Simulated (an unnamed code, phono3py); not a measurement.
Records of electronic-structure calculations.

```
AlAs (F-43m): lattice thermal conductivity
1.0
     0.00000    2.81444    2.81444
     2.81444    0.00000    2.81444
     2.81444    2.81444    0.00000
Al As
1 1
Direct
  0.00000 0.00000 0.00000
  0.25000 0.25000 0.25000
# method: DFT LDA, scalar-relativistic, plane waves, PAW; PAW set soft_1
# program: unnamed code
# settings of one run: cutoff 420 eV, 6×6×6 k-mesh, fixed occupations, search for lower states off, third order supercell 3×3×3, pair cutoff 4.817 Å, distances inside cutoff 3, atoms in the supercell 54, q-mesh of the transport sums 19×19×19, isotopes natural, dipole term asked on, 6×6×6 q-mesh, PAW set soft 1
# cost: 5 runs, 57 min in all on 8 threads of Arm Neoverse V1, shared host (the runs of this entry)
# notes: The program’s warnings: phonon interpolation lacks quadrupole term, rigid motions undeclared and third order batch solves more supercells. A measured thermal conductivity near room temperature is 98 W/m/K (arXiv:1611.05714); the calculated 87.6 W/m/K differs by -11 %. Missing scattering can’t explain a value that is too low; the supercell, the cutoff, the meshes, the functional and the use of 0 K frequencies can. The conductivities include the coherence part between close branches; the shares for grains, isotopes, branches and paths are of the relaxation-time populations alone. Cubic couplings among atoms farther apart than the pair cutoff are dropped, and neither the cutoff nor the q-mesh was shown to be converged here.
# highest frequency: 395 cm⁻¹
# Debye temperature from the second moment: 491 K
# κ at 300 K (relaxation time): 88.13 W/m/K
# κ at 300 K (full solution): 87.6 W/m/K
# mean free path at half of κ: 299 nm
# share of κ above the three lowest branches: 0.038
```

[Logs are printed without paths, hosts, clocks, repeated set-up lines and the standing remarks that a program may print on its own settings, such as how far it seeks lower states.]

[Hosts, paths, dates, database ids (printed as entryN), source tags and the programs' standing remarks are cut or masked in the printed files.]

[A step with changed settings may run another functional than the one named; its input shows which.]
